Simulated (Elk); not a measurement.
# LiCl (Fm-3m): optical spectra by all-electron TDDFT kernels and BSE

Wanted: ε₂ and ε(0) of LiCl (Fm-3m) at five levels, with cost.

Calculated with Elk 11.2.3 (patched build); PBE with a scissors shift, linear response and BSE, all-electron APW+lo.

The database entry behind the starting cell differs from later determinations by our own check (0.1 to 0.3 % short, probably kX units), so it need not match the best structure at ambient conditions.

### 1. Set-up

It takes space group Fm-3m (No. 225, cubic). Conventional cell: a = 5.130 Å, b = 5.130 Å, c = 5.130 Å, α = 90.00°, β = 90.00°, γ = 90.00°. Nearest to Li lie 6 Cl at 2.56 Å. Nearest to Cl lie 6 Li at 2.56 Å. Farther neighbours and most contacts between anions are not listed.

The cell and positions come from the Crystallography Open Database and are kept as given unless a step says otherwise.

### 2. Ground state

Contents of elk.in:

```
tasks
  0

xctype
  20

rgkmax
  8.5

gmaxvr
  18.0

lmaxapw
  10

lmaxo
  8

nxlo
  2

lorbcnd
  .true.

autolinengy
  .true.

tshift
  .false.

ngridk
  8 8 8

swidth
  0.0005

maxscl
  80

sppath
  './'

avec
  0.0000000000 4.8467128727 4.8467128727
  4.8467128727 0.0000000000 4.8467128727
  4.8467128727 4.8467128727 -0.0000000000

atoms
  2
  'Li.in'
  1
  0.0000000000 0.0000000000 0.0000000000
  'Cl.in'
  1
  0.5000000000 0.5000000000 0.5000000000
```

On the command line:

```bash
> OMP_NUM_THREADS=4 elk > log
```

Numbers of over 12 decimals in the logs are rounded to 6 here.

Log:

```text
┌─────────────────────────┐
│ Elk code version 11.2.3 │
└─────────────────────────┘

All units are atomic (Hartree, Bohr, etc.)

┌─────────────────────────────────────────────────┐
│ Ground-state run starting from atomic densities │
└─────────────────────────────────────────────────┘

Lattice vectors :
   0.000000000       4.846712873       4.846712873
   4.846712873       0.000000000       4.846712873
   4.846712873       4.846712873      -0.000000000

Reciprocal lattice vectors :
 -0.6481903789      0.6481903789      0.6481903789
  0.6481903789     -0.6481903789      0.6481903789
  0.6481903789      0.6481903789     -0.6481903789

Unit cell volume      :    227.7046356
Brillouin zone volume :    1.089350740

Muffin-tin inner radius fraction :   0.1000000000E-01

Nuclei treated as point charges

Species : 1 (Li)
 parameters loaded from : Li.in
 name : lithium
 nuclear charge    :   -3.000000000
 electronic charge :    3.000000000
 atomic mass :    12652.66898
 muffin-tin radius :    1.800000000
 number of radial points in muffin-tin :    593
 inner part over the whole radius :   0.9806707936E-02
 number on inner part of muffin-tin    :    401
 approximate nuclear radius :   0.4000070961E-04
 number of mesh points to nuclear radius :    148
 atomic positions (lattice), magnetic fields (Cartesian) :
  1 :   0.00000000  0.00000000  0.00000000    0.00000000  0.00000000  0.00000000

Species : 2 (Cl)
 parameters loaded from : Cl.in
 name : chlorine
 nuclear charge    :   -17.00000000
 electronic charge :    17.00000000
 atomic mass :    64626.86550
 muffin-tin radius :    2.200000000
 number of radial points in muffin-tin :    793
 inner part over the whole radius :   0.9992010025E-02
 number on inner part of muffin-tin    :    555
 approximate nuclear radius :   0.6305718926E-04
 number of mesh points to nuclear radius :    253
 atomic positions (lattice), magnetic fields (Cartesian) :
  1 :   0.50000000  0.50000000  0.50000000    0.00000000  0.00000000  0.00000000

Total number of atoms per unit cell :    2
Total muffin-tin volume :    69.03126257
 ratio of muffin-tin to unit cell volume :   0.3031614283

Spin treatment :
 spin-unpolarised

Number of Bravais lattice symmetries :   48
Number of crystal symmetries         :   48
Crystal has inversion symmetry
Real symmetric eigensolver will be used

k-point grid :      8     8     8
k-point offset :    0.000000000       0.000000000       0.000000000
k-point set is reduced with full crystal symmetry group
Total number of k-points :       29

Muffin-tin radius times maximum |G+k| :    8.500000000
 using average radius
Maximum |G+k| for APW functions       :    4.250000000
Maximum (1/2)|G+k|²                   :    9.031250000
Maximum |G| for potential and density :    18.00000000
Constant for pseudocharge density :   10
 order of it for each species :   17  17
[...]
└─────────────────┘

Energies :
 Fermi                       :    -0.84681413636818E-01
 sum of occupied eigenvalues :     -266.20012077424
 electron kinetic            :      471.67591563749
 core electron kinetic       :      444.91374993761
 Coulomb                     :     -910.94276632819
 Coulomb potential           :     -696.50120929588
 nuclear-nuclear             :     -76.208437093314
 electron-nuclear            :     -974.23029554235
 Hartree                     :      139.49596630747
 Madelung                    :     -562.69216168025
 xc potential                :     -41.374827115855
 exchange                    :     -29.407562941268
 correlation                 :    -0.746896
 electron entropic           :    -0.10710936111929E-11
 total energy                :     -469.42130961664

Difference between fixed linearisation and Fermi energies (dlefe) :  -0.5622210003E-01

Density of states at Fermi energy :   0.2000017048E-06
 (states/Hartree/unit cell)

Estimated indirect band gap :   0.2369127638
 from k-point 1 to k-point 1
Estimated direct band gap   :   0.2369127638
 at k-point 1

Charges :
 core                        :    10.00000000
 valence                     :    10.00000000
 interstitial                :    2.162298863
 muffin-tins (core leakage)
  species : 1 (Li)
   atom 1                    :    2.092680508     (   0.000000000    )
  species : 2 (Cl)
   atom 1                    :    15.74502063     (  0.1494319913E-04)
 total in muffin-tins        :    17.83770114
 total calculated charge     :    19.99998358
 total charge                :    20.00000000
 error                       :   0.1642230975E-04

[... loops left out ...]

┌──────────────────┐
│ Loop number : 15 │
└──────────────────┘

Energies :
 Fermi                       :     0.27575142322733E-01
 sum of occupied eigenvalues :     -263.77943190776
 electron kinetic            :      471.46467252198
 core electron kinetic       :      444.71337473766
 Coulomb                     :     -910.49960468129
 Coulomb potential           :     -696.31935724125
 nuclear-nuclear             :     -76.208437093314
 electron-nuclear            :     -973.42004874479
 Hartree                     :      139.12888115681
 Madelung                    :     -562.33992606067
 xc potential                :     -38.924747188488
 exchange                    :     -29.375396610448
 correlation                 :    -0.746905
 electron entropic           :    -0.10717841196827E-11
 total energy                :     -469.15723376904

Difference between fixed linearisation and Fermi energies (dlefe) :  -0.5722120194E-01

Density of states at Fermi energy :   0.2000014075E-06
 (states/Hartree/unit cell)

Estimated indirect band gap :   0.2325575799
 from k-point 1 to k-point 1
Estimated direct band gap   :   0.2325575799
 at k-point 1

Charges :
 core                        :    10.00000000
 valence                     :    10.00000000
 interstitial                :    2.182613484
 muffin-tins (core leakage)
  species : 1 (Li)
   atom 1                    :    2.099323346     (   0.000000000    )
  species : 2 (Cl)
   atom 1                    :    15.71806317     (  0.1523894708E-04)
 total in muffin-tins        :    17.81738652
 total calculated charge     :    19.99998348
 total charge                :    20.00000000
 error                       :   0.1652202845E-04

┌──────────────────────────────┐
│ Self-consistent loop stopped │
└──────────────────────────────┘

Wrote STATE.OUT
```

Elapsed: 11 s, on 4 threads of Arm Neoverse V1, shared host; peak memory 0.14 GiB; 35 s of CPU time.

Gap 6.33 eV, least direct gap 6.33 eV on this mesh.

### 3. TB09 potential

elk.in: that of step 2 with these lines changed.

```diff
@@ -4,3 +4,3 @@
 xctype
-  20
+  100 208 12
 
@@ -18,9 +18,3 @@
 
-nxlo
-  2
-
 lorbcnd
-  .true.
-
-autolinengy
   .true.
@@ -37,3 +31,15 @@
 maxscl
-  80
+  200
+
+mixtype
+  1
+
+epspot
+  1.e-5
+
+epsengy
+  1.0
+
+beta0
+  0.05
```

On the command line:

```bash
> OMP_NUM_THREADS=4 elk > log
```

Log:

```text
┌─────────────────────────┐
│ Elk code version 11.2.3 │
└─────────────────────────┘

All units are atomic (Hartree, Bohr, etc.)

┌─────────────────────────────────────────────────┐
│ Ground-state run starting from atomic densities │
└─────────────────────────────────────────────────┘

Lattice vectors :
   0.000000000       4.846712873       4.846712873
   4.846712873       0.000000000       4.846712873
   4.846712873       4.846712873      -0.000000000

Reciprocal lattice vectors :
 -0.6481903789      0.6481903789      0.6481903789
[...]
valence                     :    10.00000000
 interstitial                :    2.038533272
 muffin-tins (core leakage)
  species : 1 (Li)
   atom 1                    :    2.065277050     (   0.000000000    )
  species : 2 (Cl)
   atom 1                    :    15.89618968     (  0.1430991552E-04)
 total in muffin-tins        :    17.96146673
 total calculated charge     :    19.99998363
 total charge                :    20.00000000
 error                       :   0.1636910652E-04

Tran-Blaha '09 constant c :    1.339873720

┌──────────────────────────────┐
│ Self-consistent loop stopped │
└──────────────────────────────┘

Wrote STATE.OUT
[key lines of the parts left out:]
total energy                :     -438.78565408300
```

Wall time 47 s (4 threads); peak memory 0.14 GiB; 2.4 min of CPU time.

Gap 8.56 eV, least direct gap 8.56 eV on this mesh. The shift taken is 2.229 eV.

### 4. Shifted mesh for spectra

Spectra converge faster on a mesh shifted off the symmetry points, so the states are solved again there.

elk.in: that of step 3 with these lines changed.

```diff
@@ -4,3 +4,3 @@
 xctype
-  100 208 12
+  20
 
@@ -18,3 +18,9 @@
 
+nxlo
+  2
+
 lorbcnd
+  .true.
+
+autolinengy
   .true.
@@ -25,3 +31,3 @@
 ngridk
-  8 8 8
+  4 4 4
 
@@ -31,15 +37,9 @@
 maxscl
-  200
+  80
 
-mixtype
-  1
+vkloff
+  0.05 0.15 0.25
 
-epspot
-  1.e-5
-
-epsengy
-  1.0
-
-beta0
-  0.05
+nempty
+  10
```

On the command line:

```bash
> OMP_NUM_THREADS=4 elk > log
```

Log:

```text
┌─────────────────────────┐
│ Elk code version 11.2.3 │
└─────────────────────────┘

All units are atomic (Hartree, Bohr, etc.)

┌─────────────────────────────────────────────────┐
│ Ground-state run starting from atomic densities │
└─────────────────────────────────────────────────┘

Lattice vectors :
   0.000000000       4.846712873       4.846712873
   4.846712873       0.000000000       4.846712873
   4.846712873       4.846712873      -0.000000000

Reciprocal lattice vectors :
 -0.6481903789      0.6481903789      0.6481903789
[...]
Charges :
 core                        :    10.00000000
 valence                     :    10.00000000
 interstitial                :    2.181827865
 muffin-tins (core leakage)
  species : 1 (Li)
   atom 1                    :    2.099214540     (   0.000000000    )
  species : 2 (Cl)
   atom 1                    :    15.71895760     (  0.1524119286E-04)
 total in muffin-tins        :    17.81817214
 total calculated charge     :    19.99998327
 total charge                :    20.00000000
 error                       :   0.1672936480E-04

┌──────────────────────────────┐
│ Self-consistent loop stopped │
└──────────────────────────────┘

Wrote STATE.OUT
[key lines of the parts left out:]
total energy                :     -469.15709480809
```

Elapsed: 21 s, on 4 threads; peak memory 0.15 GiB.

Gap 6.45 eV, least direct gap 6.45 eV on this mesh.

### 5. Independent particles

The simplest spectrum: a sum over transitions, no local fields.

elk.in: that of step 4 with these lines changed.

```diff
@@ -1,3 +1,4 @@
 tasks
-  0
+  120
+  121
 
@@ -33,8 +34,2 @@
 
-swidth
-  0.0005
-
-maxscl
-  80
-
 vkloff
@@ -44,2 +39,20 @@
   10
+
+swidth
+  0.00551
+
+scissor
+  0.08190
+
+gmaxrf
+  2.5
+
+wplot
+  351 100 0
+  0.0 0.6452
+
+optcomp
+  1 1
+  2 2
+  3 3
```

On the command line:

```bash
> OMP_NUM_THREADS=4 elk > log
```

Log:

```text
┌─────────────────────────────────┐
│ Elk code version 11.2.3 started │
└─────────────────────────────────┘

Info(readinput): the functional depends on the density's gradient
 muffin-tin radial points multiplied by    2.00000
 (not where nrmtscf is given)

┌────────────────────┐
│ Current task : 120 │
└────────────────────┘

Info(genpmat): 1 of 64 k-points
Info(genpmat): 2 of 64 k-points
[... further progress lines ...]

Info(writepmat):
 momentum matrix elements written to file PMAT.OUT

┌────────────────────┐
│ Current task : 121 │
└────────────────────┘
Info(dielectric): 1 of 64 k-points
Info(dielectric): 4 of 64 k-points
[... further progress lines ...]

Info(dielectric):
 dielectric tensor written to EPSILON_ij.OUT
 optical conductivity written to SIGMA_ij.OUT
 for components
  i = 1, j = 1
  i = 2, j = 2
  i = 3, j = 3

┌──────────────────┐
│ Elk code stopped │
└──────────────────┘
```

Wall time 1.1 s (4 threads); peak memory 0.1 GiB; 3.2 s of CPU time.

ε(0) = 2.86, tallest peak 8.60 at 11.15 eV.

### 6. RPA with local fields

Local fields come in through the Hartree kernel.

elk.in: that of step 5 with these lines changed.

```diff
@@ -1,4 +1,3 @@
 tasks
-  120
-  121
+  320
 
@@ -47,3 +46,3 @@
 gmaxrf
-  2.5
+  1.5
 
@@ -57,2 +56,5 @@
   3 3
+
+fxctype
+  1
```

On the command line:

```bash
> OMP_NUM_THREADS=4 elk > log
```

Log:

```text
┌─────────────────────────────────┐
│ Elk code version 11.2.3 started │
└─────────────────────────────────┘

Info(readinput): the functional depends on the density's gradient
 muffin-tin radial points multiplied by    2.00000
 (not where nrmtscf is given)

┌────────────────────┐
│ Current task : 320 │
└────────────────────┘
Info(tddftlr): 1 of 64 k-points
Info(tddftlr): 2 of 64 k-points
[... further progress lines ...]

Info(tddftlr):
 Dielectric tensor written to EPSILON_TDDFT_ij.OUT
 Inverse written to EPSINV_TDDFT_ij.OUT
 Macroscopic part written to EPSM_TDDFT_ij.OUT
 for components
  i = 1, j = 1
  i = 2, j = 2
  i = 3, j = 3

 Faraday angle parameters Δδ and Δβ written to FARADAY.OUT
 MOKE Kerr angle written to KERR_TDDFT.OUT
 Magnetic linear dichroism (MLD) spectrum written to MLD.OUT

 Note that the q-vector is zero and therefore the head of the
 tensor is a 3 × 3 matrix and the wings are 3 × ngrf matrices

┌──────────────────┐
│ Elk code stopped │
└──────────────────┘
```

It took 2 s on 4 threads; peak memory 0.11 GiB; 7 s of CPU time.

ε(0) = 2.50, tallest peak 5.92 at 11.20 eV.

### 7. Bootstrap kernel

The bootstrap kernel is long-ranged and tied to the screening, and can bind an exciton.

elk.in: that of step 6 with these lines changed.

```diff
@@ -58,3 +58,3 @@
 fxctype
-  1
+  210
```

On the command line:

```bash
> OMP_NUM_THREADS=4 elk > log
```

Log:

```text
┌─────────────────────────────────┐
│ Elk code version 11.2.3 started │
└─────────────────────────────────┘

Info(readinput): the functional depends on the density's gradient
 muffin-tin radial points multiplied by    2.00000
 (not where nrmtscf is given)

┌────────────────────┐
│ Current task : 320 │
└────────────────────┘
Info(tddftlr): 1 of 64 k-points
Info(tddftlr): 2 of 64 k-points
[... further progress lines ...]
Info(tddftlr): done 10 bootstrap iterations
 head of matrix v⁻¹⸍² f_xc v⁻¹⸍² :   0.2559777709
  multiplied by -4π gives α :   -3.216711538

Info(tddftlr):
 Dielectric tensor written to EPSILON_TDDFT_ij.OUT
 Inverse written to EPSINV_TDDFT_ij.OUT
 Macroscopic part written to EPSM_TDDFT_ij.OUT
 for components
  i = 1, j = 1
  i = 2, j = 2
  i = 3, j = 3

 Faraday angle parameters Δδ and Δβ written to FARADAY.OUT
 MOKE Kerr angle written to KERR_TDDFT.OUT
 Magnetic linear dichroism (MLD) spectrum written to MLD.OUT

 Note that the q-vector is zero and therefore the head of the
 tensor is a 3 × 3 matrix and the wings are 3 × ngrf matrices

┌──────────────────┐
│ Elk code stopped │
└──────────────────┘
```

It took 2.1 s on 4 threads; peak memory 0.11 GiB.

ε(0) = 2.93, tallest peak 13.8 at 9.15 eV.

### 8. Adiabatic LDA kernel

A local kernel lacks the 1/q² term that binds excitons in a solid.

elk.in: that of step 7 with these lines changed.

```diff
@@ -58,3 +58,3 @@
 fxctype
-  210
+  3
```

On the command line:

```bash
> OMP_NUM_THREADS=4 elk > log
```

Log:

```text
┌─────────────────────────────────┐
│ Elk code version 11.2.3 started │
└─────────────────────────────────┘

Info(readinput): the functional depends on the density's gradient
 muffin-tin radial points multiplied by    2.00000
 (not where nrmtscf is given)

┌────────────────────┐
│ Current task : 320 │
└────────────────────┘
Info(tddftlr): 1 of 64 k-points
Info(tddftlr): 2 of 64 k-points
[... further progress lines ...]

Info(tddftlr):
 Dielectric tensor written to EPSILON_TDDFT_ij.OUT
 Inverse written to EPSINV_TDDFT_ij.OUT
 Macroscopic part written to EPSM_TDDFT_ij.OUT
 for components
  i = 1, j = 1
  i = 2, j = 2
  i = 3, j = 3

 Faraday angle parameters Δδ and Δβ written to FARADAY.OUT
 MOKE Kerr angle written to KERR_TDDFT.OUT
 Magnetic linear dichroism (MLD) spectrum written to MLD.OUT

 Note that the q-vector is zero and therefore the head of the
 tensor is a 3 × 3 matrix and the wings are 3 × ngrf matrices

┌──────────────────┐
│ Elk code stopped │
└──────────────────┘
```

Run time: 3 s. Hardware: 4 threads; peak memory 0.11 GiB.

ε(0) = 2.60, tallest peak 6.48 at 11.20 eV.

### 9. Inverse dielectric matrix

The static inverse dielectric matrix screens the electron-hole attraction in the next steps.

elk.in: that of step 8 with these lines changed.

```diff
@@ -1,3 +1,3 @@
 tasks
-  320
+  180
 
@@ -46,3 +46,3 @@
 gmaxrf
-  1.5
+  2.5
 
@@ -56,5 +56,2 @@
   3 3
-
-fxctype
-  3
```

On the command line:

```bash
> OMP_NUM_THREADS=4 elk > log
```

Log:

```text
┌─────────────────────────────────┐
│ Elk code version 11.2.3 started │
└─────────────────────────────────┘

Info(readinput): the functional depends on the density's gradient
 muffin-tin radial points multiplied by    2.00000
 (not where nrmtscf is given)

┌────────────────────┐
│ Current task : 180 │
└────────────────────┘

Info(epsinv): 1 of 8 q-points
Info(epsinv): 2 of 8 q-points
[... further progress lines ...]

Info(writeepsinv):
 inverse RPA dielectric function, ϵ⁻¹(G,G',q,w), written to EPSINV.OUT

┌──────────────────┐
│ Elk code stopped │
└──────────────────┘
```

Elapsed: 18 s, on 4 threads; peak memory 0.11 GiB; 70 s of CPU time.

### 10. BSE

Light makes an electron and a hole together. The Bethe-Salpeter equation adds their screened attraction and their exchange, in a window of bands around the gap.

elk.in: that of step 9 with these lines changed.

```diff
@@ -1,3 +1,5 @@
 tasks
-  180
+  185
+  186
+  187
 
@@ -57,2 +59,8 @@
 
+nvbse
+  3
+
+ncbse
+  3
+
 sppath
```

On the command line:

```bash
> OMP_NUM_THREADS=4 elk > log
```

Log:

```text
┌─────────────────────────────────┐
│ Elk code version 11.2.3 started │
└─────────────────────────────────┘

Info(readinput): the functional depends on the density's gradient
 muffin-tin radial points multiplied by    2.00000
 (not where nrmtscf is given)

┌────────────────────┐
│ Current task : 185 │
└────────────────────┘

Info(writehmlbse): setting up BSE Hamiltonian matrix
Info(hmlxbse): 1 of 64 k-points
Info(hmlxbse): 2 of 64 k-points
[... further progress lines ...]

Info(writehmlbse): BSE Hamiltonian matrix written to HMLBSE.OUT

┌────────────────────┐
│ Current task : 186 │
└────────────────────┘
Info(writeevbse): diagonalising the BSE Hamiltonian matrix

Info(writeevbse):
 BSE eigenvectors and eigenvalues written to EVBSE.OUT
 BSE eigenvalues written to EIGVAL_BSE.OUT

┌────────────────────┐
│ Current task : 187 │
└────────────────────┘

Info(dielectric_bse):
 dielectric tensor written to EPSILON_BSE_ij.OUT
 for components
  i = 1, j = 1
  i = 2, j = 2
  i = 3, j = 3

┌──────────────────┐
│ Elk code stopped │
└──────────────────┘
```

Elapsed: 27 s, on 4 threads; peak memory 0.12 GiB.

ε(0) = 2.90, tallest peak 14.2 at 7.35 eV; lowest state 7.306 eV.

The ε₂, BSE has structure finer than the step of the table below, so its rows give means over 0.5 eV, whole bins alone (the curve runs from 0 to 17.5 eV). Peaks (eV: height): 7.35: 14.2, 7.95: 8.63, 9.30: 5.96.

Broadening 0.15 eV; scissors 2.23 eV from TB09; shifted mesh; transition window only; mean of xx, yy and zz. Limits: finite bands, cutoff and mesh; coarse k mesh; exciton not shown settled in the k mesh. The ε₂, BSE by photon energy; means over each step:

photon energy (eV), ε₂, BSE and a bar:
```
      0.5        0.0 
      1.0        0.0 
      1.5        0.0 
      2.0        0.0 
      2.5        0.0 
      3.0        0.0 
      3.5        0.0 
      4.0        0.1 
      4.5        0.1 
      5.0        0.1 
      5.5        0.2 #
      6.0        0.3 #
      6.5        0.6 ##
      7.0        3.8 #############
      7.5        8.6 ##############################
      8.0        6.1 #####################
      8.5        1.8 ######
      9.0        2.5 #########
      9.5        5.2 ##################
     10.0        3.8 #############
     10.5        3.7 #############
     11.0        4.0 ##############
     11.5        4.2 ###############
     12.0        2.8 ##########
     12.5        2.6 #########
     13.0        2.1 #######
     13.5        0.8 ###
     14.0        0.3 #
     14.5        0.2 #
     15.0        0.1 
     15.5        0.1 
     16.0        0.0 
     16.5        0.0 
     17.0        0.0
```

[end of part 1 of 2]

[Paths, hosts, dates, memory and timing lines, banners, echoed tables and standing remarks are left out of the program output.]

[Logs are printed without paths, hosts, clocks, repeated set-up lines and the standing remarks that a program may print on its own settings, such as how far it seeks lower states.]

[Runs of the session that timed out or met a known fault of the program may be left out.]

[Hosts, paths, dates, database ids (printed as entryN), source tags and the programs' standing remarks are cut or masked in the printed files.]
